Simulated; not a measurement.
# Re (P6_3/mmc): ballistic conductance, part 2 of 3

Aim: how many channels does Re (P6_3/mmc) offer at the Fermi level, and how does that depend on direction?

unnamed code; plane-wave DFT, PBE, PAW files; ballistic transport by layer matching (Landauer), zero bias.

So far, lead conductance per cell (G₀): step 3 (current along the normal of (001)) 1.32.

### 4. Current along the normal of (100)

The cell is set up so that its first two vectors span the (100) plane. A perfect crystal passes every channel, so the count of right-moving states at the Fermi level is the result.

System of this step: Re. The structure is hexagonal, space group P6_3/mmc (No. 194). The conventional cell has a = 2.761 Å, b = 2.761 Å, c = 4.458 Å, α = 90.00°, β = 90.00°, γ = 120.00°. Re has 12 Re at 2.74 to 2.76 Å nearest. built on the (1 0 0) plane.

File input.yaml:

```yaml
crystal:
  lattice:
    - [2.7608, 0.0, 0.0]
    - [0.0, 4.4582, 0.0]
    - [0.0, 0.0, 4.7818458695]
  atoms:
    - { symbol: Re, position: [0.5, 0.75, 0.1666666667] }
    - { symbol: Re, position: [0.0, 0.25, 0.3333333333] }
    - { symbol: Re, position: [0.0, 0.75, 0.6666666667] }
    - { symbol: Re, position: [0.5, 0.25, 0.8333333333] }
hamiltonian:
  xc: pbe
scf:
  occupations: { method: methfessel_paxton, width: 0.05 }
kpoints:
  mp_grid: { grid: [14, 9, 8] }
output:
  transmission:
    leads: [[0, 0]]
    kmesh: [30, 18]
    e_range: [-0.27, 0.27]
    de: 0.036
```

The run is started by

```sh
$ dft run input.yaml --threads 4 --pin off --max-ram 15360MiB --backend cpu --events-out ev --progress --plain --runs-dir out
```

Numbers of over 12 decimals in the logs are rounded to 6 here.

Output:

```text
[...]
Crystal: 4 atoms, lattice volume = 58.856 Å³
Basis set: ecut = 420 eV, 1149 PW (Γ)
Bands: 36, of which v1, the nominal top of the filled ones, is band 30 counted from 1 (29 counted from 0)
Symmetry: 16 space group operations
[...]
k-points: 200 of 1008
[...]
SCF iter   1: F=—  HF=-43472.288512 eV  |F-HF|=—  |Δ(HF+E_count)|=         —  Δρ=7.92e-3  dr2=1.30e-2  ethr=1.77e-3  ⟨swp⟩=5.4  Hψ=24877  notcnv=0
[...]
SCF iter   5: F=-43472.295690 eV  HF=-43472.295690 eV  |F-HF|=2.48e-8  |Δ(HF+E_count)|=   4.09e-7  S|Δr|=    0.00e0  Δρ=1.62e-5  dr2=5.70e-8  ethr=1.67e-10  ⟨swp⟩=4.8  Hψ=18628  notcnv=0
SCF 1 converged in 5 iterations: F = -43472.295690 eV  dr2 = 5.70e-8
[...]
transmission: 160 of 1600 steps passed
transmission: 320 of 1600 steps passed
[...]
transmission: 1600 of 1600 steps passed
SCF converged after 5 iterations
[...]
Free energy (F): -43472.295690 eV
[...]
Internal energy: -43472.295707 eV  (E = F + TS)
E sigma→0 (E₀):  -43472.295694 eV
Entropy (-TS):   0.000016 eV (0.004 meV/atom)
Fermi energy:    23.976941 eV
[...]
--- Band table (eV; the first three rows and the last of 200) ---
  k-point 0: bands = [... 26 lower, 22.6203, 23.2534, 23.2537, 23.4005, 24.1834, 24.1836, 24.5994, 27.3656, ... 2 higher]
  k-point 1: bands = [... 26 lower, 22.7802, 23.1371, 23.3087, 23.3918, 23.8273, 24.0579, 24.2474, 27.4527, ... 2 higher]
  k-point 2: bands = [... 26 lower, 22.8171, 22.9422, 22.9923, 23.2436, 23.7387, 23.7987, 23.9805, 26.8006, ... 2 higher]
  k-point 199: bands = [... 26 lower, 24.4095, 24.4095, 24.8842, 24.8842, 25.3457, 25.3457, 28.2598, 28.2598, ... 2 higher]
--- Transmission ---
  basis      : 107 plane waves across, 10 finite elements along
  points     : 160, standing for a mesh of 30 x 18
[...]
crystal 0  : Re4, at the sites [0, 0], period 4.7818 Å: whole cells are its period
[...]
filled         : 2.6 meV under the level at which it is neutral
    channels       : 1.777778e0 a spin
[...]
slowest decay  : 0.0346 /Å at (0.2667, 0.1111)
```

Run time: 4.6 min. Hardware: 4 threads of Arm Neoverse V2, shared host; peak memory 0.55 GiB.

Numbers from this step:

```
free energy                                : -43472.2957 eV
Fermi energy                               : 23.98 eV
cell area                                  : 12.31 Å²
ballistic conductance of the lead          : 1.14e15 S/m²
estimated errors of the lead's conductance : 0, 8.2, 0.1 % (band edges, k-mesh, distance from neutral)
lead conductance per cell                  : 1.817 G₀
```

Per spin. The open channels, zone mean, lead by energy, zero at the Fermi level:

```
energy (eV)  open channels, zone mean, lead
     -0.270                            2.20
     -0.234                            2.14
     -0.198                            2.14
     -0.162                            2.08
     -0.126                            1.96
     -0.090                            1.93
     -0.054                            1.85
     -0.018                            1.84
      0.018                            1.78
      0.054                            1.76
      0.090                            1.74
      0.126                            1.82
      0.162                            1.82
      0.198                            1.77
      0.234                            1.69
      0.270                            1.71
```

Open channels over k1 and k2. At -0.0180 eV from the Fermi level (the log's summary may quote the solved energy on the other side of it).

Values, 12 rows by 16 columns, each cell a mean:
```
4.67 4.58 3.16 0.84 1.91 2.00 2.24 3.00 2.82 2.73 2.04 2.00 1.42 1.51 4.44 4.36
5.38 4.04 1.82 0.22 1.56 2.00 2.60 2.64 2.16 2.96 2.13 2.00 0.71 0.62 3.20 4.36
2.00 2.71 0.98 0.00 0.69 1.67 1.87 2.00 2.00 2.00 1.71 1.40 0.18 0.18 1.82 2.62
2.00 1.47 0.09 0.00 0.20 1.00 1.24 2.00 2.00 1.73 1.04 0.73 0.00 0.00 0.49 2.00
0.00 0.00 0.00 0.09 0.82 1.04 1.71 2.20 2.67 1.87 1.31 1.00 0.44 0.00 0.00 0.00
0.00 0.00 0.22 0.40 1.62 2.64 4.29 4.87 5.33 4.27 3.80 2.16 0.98 0.36 0.00 0.00
0.00 0.00 0.00 0.18 0.91 1.09 2.42 2.87 3.33 2.67 1.62 1.00 0.62 0.00 0.00 0.00
1.33 0.80 0.00 0.00 0.38 1.00 1.04 1.84 2.00 1.42 1.00 0.82 0.09 0.00 0.09 1.33
2.00 2.36 0.62 0.00 0.44 1.33 1.73 2.00 2.00 2.00 1.42 1.07 0.09 0.09 1.51 2.31
4.04 3.69 1.51 0.00 1.29 2.00 2.40 2.31 2.00 2.62 2.09 1.91 0.44 0.27 2.84 3.64
5.33 4.36 2.71 0.76 1.82 2.00 2.42 3.00 2.64 2.87 2.09 2.00 1.24 1.42 3.82 4.71
6.67 6.40 2.89 3.78 4.13 2.00 2.02 3.04 3.67 2.29 2.00 2.71 4.53 2.76 4.71 6.67
```
Columns: k1 (b1) from -0.5 to 0.467; rows upwards: k2 (b2) from -0.5 to 0.444.

K parallel (0, 0); listed up to 1.5 Å⁻¹. Im kz of the slowest decaying states against energy, zero at the Fermi level:

| energy (eV) | decay 1 (Å⁻¹) | decay 2 (Å⁻¹) | decay 3 (Å⁻¹) | decay 4 (Å⁻¹) |
| --- | --- | --- | --- | --- |
| -0.270 | 0.243 | 0.291 | 0.481 | 1.47 |
| -0.234 | 0.251 | 0.300 | 0.483 | 1.47 |
| -0.198 | 0.258 | 0.310 | 0.485 | 1.47 |
| -0.162 | 0.265 | 0.319 | 0.487 | 1.46 |
| -0.126 | 0.271 | 0.328 | 0.489 | 1.46 |
| -0.090 | 0.277 | 0.336 | 0.491 | 1.46 |
| -0.054 | 0.283 | 0.344 | 0.493 | 1.46 |
| -0.018 | 0.289 | 0.351 | 0.495 | 1.46 |
| 0.018 | 0.294 | 0.359 | 0.497 | 1.46 |
| 0.054 | 0.300 | 0.366 | 0.499 | 1.46 |
| 0.090 | 0.305 | 0.373 | 0.500 | 1.45 |
| 0.126 | 0.310 | 0.379 | 0.502 | 1.45 |
| 0.162 | 0.314 | 0.386 | 0.504 | 1.45 |
| 0.198 | 0.319 | 0.392 | 0.506 | 1.45 |
| 0.234 | 0.0630 | 0.0749 | 0.323 | 0.398 |
| 0.270 | 0.102 | 0.113 | 0.328 | 0.404 |

The ballistic conductance of the lead is 1.1e15 S/m², 26 % under the 1.5e15 S/m² of the last finished run.

### 5. Current along the normal of (101)

The cell is set up so that its first two vectors span the (101) plane. A perfect crystal passes every channel, so the count of right-moving states at the Fermi level is the result.

This run holds the same structure in another cell (a 2.761 → 5.244 Å, b 4.458 → 2.761 Å, β 90.0 → 117.1°, γ 90.0 → 74.7°).

File input.yaml:

```yaml
crystal:
  lattice:
    - [5.2438119608, 0.0, 0.0]
    - [0.7267629634, 2.663424907, 0.0]
    - [-2.1802888901, 0.5949306889, 4.2140773309]
  atoms:
    - { symbol: Re, position: [0.75, 0.125, 0.2083333333] }
    - { symbol: Re, position: [0.25, 0.375, 0.2916666667] }
    - { symbol: Re, position: [0.75, 0.625, 0.7083333333] }
    - { symbol: Re, position: [0.25, 0.875, 0.7916666667] }
hamiltonian:
  xc: pbe
scf:
  occupations: { method: methfessel_paxton, width: 0.05 }
kpoints:
  mp_grid: { grid: [15, 15, 10] }
output:
  transmission:
    leads: [[0, 0]]
    kmesh: [32, 32]
    e_range: [-0.27, 0.27]
    de: 0.036
```

Output:

```text
Warning: crystal.symmetry: narrowed to the stabiliser of the k-point mesh — unitary ops 16 → 8; excluded 8 operations that carry a point of the 15×15×10 mesh (shift [0, 0, 0]) off the mesh (the run samples exactly the mesh kpoints.mp_grid names, as under crystal.symmetry.detect: false, and its converged state has the mesh's symmetry, not the crystal's; ε∞, the Born charges and the force constants of a linear response (`dielectric:` by the response, `phonons.method: dfpt`) are averaged over those of the crystal's operations that the state keeps within a tolerance, where `mesh_tensors`, `unaveraged_element` or `gamma_mean_max_change_ev_ang2` stands beside them; [rest of the remark cut]
[...]
Crystal: 4 atoms, lattice volume = 58.856 Å³
Basis set: ecut = 420 eV, 1153 PW (Γ)
Bands: 36, of which v1, the nominal top of the filled ones, is band 30 counted from 1 (29 counted from 0)
Symmetry: 8 space group operations
k-points: 608 of 2250
[...]
SCF iter   1: F=—  HF=-43472.281663 eV  |F-HF|=—  |Δ(HF+E_count)|=         —  Δρ=7.97e-3  dr2=1.36e-2  ethr=1.77e-3  ⟨swp⟩=5.4  Hψ=75263  notcnv=0  defer=8
[...]
SCF iter   5: F=-43472.288670 eV  HF=-43472.288670 eV  |F-HF|=2.81e-8  |Δ(HF+E_count)|=   3.83e-7  S|Δr|=    0.00e0  Δρ=1.65e-5  dr2=5.78e-8  ethr=1.67e-10  ⟨swp⟩=5.1  Hψ=56634  notcnv=0
SCF 1 converged in 5 iterations: F = -43472.288670 eV  dr2 = 5.78e-8
[...]
transmission: 224 of 2184 steps passed
transmission: 440 of 2184 steps passed
[...]
transmission: 2184 of 2184 steps passed
SCF converged after 5 iterations
[...]
Free energy (F): -43472.288670 eV
[...]
Internal energy: -43472.288545 eV  (E = F + TS)
E sigma→0 (E₀):  -43472.288639 eV
Entropy (-TS):   -0.000124 eV (-0.031 meV/atom)
Fermi energy:    23.975938 eV
[...]
--- Band table (eV; the first three rows and the last of 608) ---
  k-point 0: bands = [... 26 lower, 23.2546, 24.1820, 24.1821, 24.3826, 24.3828, 24.5984, 24.9012, 24.9013, ... 2 higher]
  k-point 1: bands = [... 26 lower, 23.3221, 23.9702, 24.0111, 24.1485, 24.2834, 24.3014, 24.8200, 25.0460, ... 2 higher]
  k-point 2: bands = [... 26 lower, 23.4677, 23.5070, 23.5459, 23.6256, 24.1116, 24.2275, 24.5072, 25.1970, ... 2 higher]
  k-point 607: bands = [... 26 lower, 22.9166, 22.9166, 23.1337, 23.1337, 24.5711, 24.5711, 25.4353, 25.4353, ... 2 higher]
--- Transmission ---
  basis      : 121 plane waves across, 8 finite elements along
  points     : 273, standing for a mesh of 32 x 32
[...]
crystal 0  : Re4, at the sites [0, 0], period 4.2141 Å: whole cells are its period
[...]
filled         : 3.5 meV under the level at which it is neutral
    channels       : 2.224609e0 a spin
[...]
```

It took 7.9 min on 4 threads; peak memory 1 GiB.

Numbers from this step:

| Quantity | Value |
| --- | --- |
| free energy | -43472.2887 eV |
| cell area | 13.97 Å² |
| ballistic conductance of the lead | 1.24e15 S/m² |
| estimated errors of the lead's conductance | 0, 2.2, 0.1 % (band edges, k-mesh, distance from neutral) |
| lead conductance per cell | 2.234 G₀ |

Per spin. The open channels, zone mean, lead by energy, zero at the Fermi level:

| energy (eV) | open channels, zone mean, lead |
| --- | --- |
| -0.270 | 2.61 |
| -0.234 | 2.54 |
| -0.198 | 2.51 |
| -0.162 | 2.44 |
| -0.126 | 2.37 |
| -0.090 | 2.35 |
| -0.054 | 2.29 |
| -0.018 | 2.21 |
| 0.018 | 2.22 |
| 0.054 | 2.23 |
| 0.090 | 2.22 |
| 0.126 | 2.22 |
| 0.162 | 2.26 |
| 0.198 | 2.25 |
| 0.234 | 2.18 |
| 0.270 | 2.21 |

Open channels over k1 and k2. At -0.0180 eV from the Fermi level (the log's summary may quote the solved energy on the other side of it).

Ten even steps from '0' (1.00) to '9' (6.69), each cell a mean:
```
33143243343422332113445765432113
33212233311423321113544445421113
01111222111100110001110111000110
00000000000000000000000000000000
00000000000000000000000000000000
00000000001001113321122331100000
00000000000333343331333433320000
00000000000444433433433544200000
00000001111555445334444552111000
00000111114775678787567721111100
00001111147898877788987511111000
00011111277768877876875111111000
00001111455555546555552111000000
00000024453343333344441000000000
00000133353342343443330000000000
00011122333311333322111000000000
00000000110000011000000000000000
00000000000000000000000000000000
00000000000000000000001001110001
22111124332343111132230133331023
33112345575443112332243333423413
33113335754332123321333554433213
```
Columns: k1 (b1) from -0.5 to 0.469; rows upwards: k2 (b2) from -0.5 to 0.469.

K parallel (0, 0); listed up to 1.5 Å⁻¹. Table of Im kz of the slowest decaying states by energy, zero at the Fermi level:

```csv
energy (eV),decay 1 (Å⁻¹),decay 2 (Å⁻¹),decay 3 (Å⁻¹),decay 4 (Å⁻¹)
-0.270,0.227,0.249,0.355,0.634
-0.234,0.222,0.247,0.371,0.634
-0.198,0.216,0.245,0.386,0.635
-0.162,0.210,0.241,0.401,0.636
-0.126,0.202,0.236,0.415,0.637
-0.090,0.193,0.230,0.429,0.638
-0.054,0.183,0.223,0.443,0.639
-0.018,0.170,0.215,0.456,0.640
0.018,0.155,0.204,0.468,0.641
0.054,0.134,0.192,0.480,0.642
0.090,0.104,0.177,0.492,0.642
0.126,0.0492,0.159,0.503,0.643
0.162,0.134,0.513,0.644,0.800
0.198,0.0999,0.524,0.645,0.799
0.234,0.0411,0.0926,0.121,0.534
0.270,0.149,0.175,0.543,0.647
```

The ballistic conductance of the lead is 1.2e15 S/m², 8.4 % over the 1.1e15 S/m² of the last finished run, no more than the error estimates, leads' steps apart, of 8.2 and 2.2 % together.

### 6. Figures of merit

This step: plane-wave DFT, PBE, PAW files; ballistic transport by layer matching (Landauer), zero bias; Drude sums at 300 K from the states by energy.

Numbers from this step:

```
neutral level                                   : 0.006561 eV from the run's Fermi level
DOS at the Fermi level                          : 1.510 states/eV a cell
DOS at the Fermi level per atom                 : 0.7552 states/eV an atom
plasma energies                                 : 6.984, 6.984, 8.750 eV
r.m.s. Fermi speed                              : 657776 m/s
resistivity × relaxation time, principal values : 6.39e-22, 1.00e-21, 1.00e-21 Ω m s
resistivity × relaxation time                   : 8.43e-22 Ω m s
```

Conductivity over relaxation time, 300 K, Cartesian axes of the cell (S/(m s)):

```
 996752000000000000000                   7101                      0
                  7101  996752000000000000000                      0
                     0                      0 1564540000000000131072
```

Table of density of states, thermal kernel of 300 K by energy, zero at the neutral level; read off at these points:

```csv
energy (eV),"density of states, thermal kernel of 300 K (states/eV a cell)"
-1.50,2.39
-1.35,2.50
-1.20,2.65
-1.05,2.67
-0.95,2.72
-0.80,3.13
-0.75,3.15
-0.65,2.88
-0.50,2.32
-0.35,2.08
-0.20,2.00
-0.05,1.60
0.00,1.51
0.05,1.49
0.20,1.51
0.35,1.42
0.50,1.33
0.65,1.28
0.80,1.24
0.95,1.21
1.05,1.19
1.20,1.16
1.35,1.13
1.50,1.11
```

Table of squared plasma energy by chemical potential, zero at the neutral level:

```
chemical potential (eV)  xx = yy (eV²)  zz (eV²)
                  -1.50           67.0      59.2
                  -1.35           71.8      61.4
                  -1.20           73.8      66.0
                  -1.05           72.7      66.8
                  -0.95           73.0      67.8
                  -0.80           71.5      73.0
                  -0.65           69.5      73.0
                  -0.50           65.3      76.3
                  -0.35           60.4      77.2
                  -0.20           53.6      75.4
                  -0.05           49.4      76.1
                   0.00           48.8      76.6
                   0.05           48.3      77.1
                   0.20           46.9      78.8
                   0.35           46.3      80.7
                   0.50           46.9      82.4
                   0.65           48.7      86.7
                   0.80           50.0      88.4
                   0.95           51.4      87.7
                   1.05           52.6      87.1
                   1.20           54.8      85.9
                   1.35           57.4      84.9
                   1.50           60.4      84.3
```

The last column is rho x lambda for a spherical Fermi surface alone. Sharvin, by row:

| run | G per area (S/m²) | 0.75 / (G per area) (Ω m²) |
| --- | --- | --- |
| hkl001 | 1.55e15 | 4.85e-16 |
| hkl100 | 1.14e15 | 6.56e-16 |
| hkl101 | 1.24e15 | 6.05e-16 |

### 7. Transmission mesh of span 20 Å

This rung of the mesh ladder takes 10×10 points.

This step: plane-wave DFT, PBE, PAW files; ballistic transport by layer matching (Landauer), zero bias.

System of this step: Re. It takes space group P6_3/mmc (No. 194, hexagonal). Conventional cell: a = 2.761 Å, b = 2.761 Å, c = 4.458 Å, α = 90.00°, β = 90.00°, γ = 120.00°. Nearest to Re lie 12 Re at 2.74 to 2.76 Å. built on the (0 0 1) plane.

File input.yaml:

```yaml
crystal:
  lattice:
    - [2.7608, 0.0, 0.0]
    - [-1.3804, 2.3909229348, 0.0]
    - [0.0, 0.0, 4.4582]
  atoms:
    - { symbol: Re, position: [0.6666666667, 0.3333333333, 0.25] }
    - { symbol: Re, position: [0.3333333333, 0.6666666667, 0.75] }
hamiltonian:
  xc: pbe
scf:
  occupations: { method: methfessel_paxton, width: 0.05 }
kpoints:
  mp_grid: { grid: [16, 16, 9] }
output:
  transmission:
    leads: [[0, 0]]
    kmesh: [10, 10]
    e_range: [-0.27, 0.27]
    de: 0.036
```

Output:

```text
[...]
Crystal: 2 atoms, lattice volume = 29.428 Å³
Basis set: ecut = 420 eV, 573 PW (Γ)
Bands: 19, of which v1, the nominal top of the filled ones, is band 15 counted from 1 (14 counted from 0)
Symmetry: 24 space group operations
[...]
k-points: 150 of 2304
[...]
SCF iter   1: F=—  HF=-21736.141965 eV  |F-HF|=—  |Δ(HF+E_count)|=         —  Δρ=7.94e-3  dr2=6.56e-3  ethr=1.77e-3  ⟨swp⟩=5.6  Hψ=12854  notcnv=0
[...]
SCF iter   5: F=-21736.145428 eV  HF=-21736.145428 eV  |F-HF|=1.47e-9  |Δ(HF+E_count)|=   1.14e-7  S|Δr|=    0.00e0  Δρ=1.17e-5  dr2=1.90e-8  ethr=3.33e-10  ⟨swp⟩=4.2  Hψ=9033  notcnv=0
SCF 1 converged in 5 iterations: F = -21736.145428 eV  dr2 = 1.90e-8
[...]
transmission: 16 of 112 steps passed
transmission: 24 of 112 steps passed
[...]
transmission: 112 of 112 steps passed
SCF converged after 5 iterations
[...]
Free energy (F): -21736.145428 eV
[...]
Internal energy: -21736.145015 eV  (E = F + TS)
E sigma→0 (E₀):  -21736.145325 eV
Entropy (-TS):   -0.000414 eV (-0.207 meV/atom)
Fermi energy:    23.959739 eV
[...]
--- Band table (eV; the first three rows and the last of 150) ---
  k-point 0: bands = [... 11 lower, 22.4138, 22.4142, 23.2526, 23.2526, 24.1813, 24.1813, 24.5989, 27.3635]
  k-point 1: bands = [... 11 lower, 22.3402, 22.3402, 23.1589, 23.1589, 24.1785, 24.3911, 24.3911, 27.3815]
  k-point 2: bands = [... 11 lower, 22.2162, 22.2162, 22.9227, 22.9227, 23.2298, 24.9087, 24.9087, 27.3718]
  k-point 149: bands = [... 11 lower, 20.4476, 21.7719, 21.8802, 23.8867, 24.2956, 27.3291, 27.5026, 32.7087]
--- Transmission ---
  basis      : 55 plane waves across, 8 finite elements along
  points     : 14, standing for a mesh of 10 x 10
[...]
crystal 0  : Re2, at the sites [0, 0], period 4.4582 Å: whole cells are its period
[...]
filled         : 32.4 meV under the level at which it is neutral
    channels       : 1.480000e0 a spin
[...]
slowest decay  : 0.0658 /Å at (0.1000, 0.1000)
```

It took 4 s on 4 threads; peak memory 0.34 GiB.

The run finished with changed settings (output.transmission.kmesh = [10, 10]); it serves as a test.

### 8. Transmission mesh of span 40 Å

This rung of the mesh ladder takes 18×18 points.

input.yaml: that of step 7 with these lines changed.

```diff
@@ -17,3 +17,3 @@
     leads: [[0, 0]]
-    kmesh: [10, 10]
+    kmesh: [18, 18]
     e_range: [-0.27, 0.27]
```

Output:

```text
[...]
Crystal: 2 atoms, lattice volume = 29.428 Å³
Basis set: ecut = 420 eV, 573 PW (Γ)
Bands: 19, of which v1, the nominal top of the filled ones, is band 15 counted from 1 (14 counted from 0)
Symmetry: 24 space group operations
[...]
k-points: 150 of 2304
[...]
SCF iter   1: F=—  HF=-21736.141965 eV  |F-HF|=—  |Δ(HF+E_count)|=         —  Δρ=7.94e-3  dr2=6.56e-3  ethr=1.77e-3  ⟨swp⟩=5.6  Hψ=12854  notcnv=0
[...]
SCF iter   5: F=-21736.145428 eV  HF=-21736.145428 eV  |F-HF|=1.47e-9  |Δ(HF+E_count)|=   1.14e-7  S|Δr|=    0.00e0  Δρ=1.17e-5  dr2=1.90e-8  ethr=3.33e-10  ⟨swp⟩=4.2  Hψ=9033  notcnv=0
SCF 1 converged in 5 iterations: F = -21736.145428 eV  dr2 = 1.90e-8
[...]
transmission: 32 of 296 steps passed
transmission: 64 of 296 steps passed
[...]
transmission: 296 of 296 steps passed
SCF converged after 5 iterations
[...]
Free energy (F): -21736.145428 eV
[...]
Internal energy: -21736.145015 eV  (E = F + TS)
E sigma→0 (E₀):  -21736.145325 eV
Entropy (-TS):   -0.000414 eV (-0.207 meV/atom)
Fermi energy:    23.959739 eV
[...]
--- Band table (eV; the first three rows and the last of 150) ---
  k-point 0: bands = [... 11 lower, 22.4138, 22.4142, 23.2526, 23.2526, 24.1813, 24.1813, 24.5989, 27.3635]
  k-point 1: bands = [... 11 lower, 22.3402, 22.3402, 23.1589, 23.1589, 24.1785, 24.3911, 24.3911, 27.3815]
  k-point 2: bands = [... 11 lower, 22.2162, 22.2162, 22.9227, 22.9227, 23.2298, 24.9087, 24.9087, 27.3718]
  k-point 149: bands = [... 11 lower, 20.4476, 21.7719, 21.8802, 23.8867, 24.2956, 27.3291, 27.5026, 32.7087]
--- Transmission ---
  basis      : 55 plane waves across, 8 finite elements along
  points     : 37, standing for a mesh of 18 x 18
[...]
crystal 0  : Re2, at the sites [0, 0], period 4.4582 Å: whole cells are its period
[...]
filled         : 22.2 meV under the level at which it is neutral
    channels       : 1.277778e0 a spin
[...]
slowest decay  : 0.0175 /Å at (0.1111, 0.1111)
```

Wall time 8.7 s (4 threads); peak memory 0.34 GiB; 23 s of CPU time.

The run finished with changed settings (output.transmission.kmesh = [18, 18]); it serves as a test.

[end of part 2 of 3]

[Logs are printed without paths, hosts, clocks, repeated set-up lines and the standing remarks that a program may print on its own settings, such as how far it seeks lower states.]

[Hosts, paths, dates, database ids (printed as entryN), source tags and the programs' standing remarks are cut or masked in the printed files.]
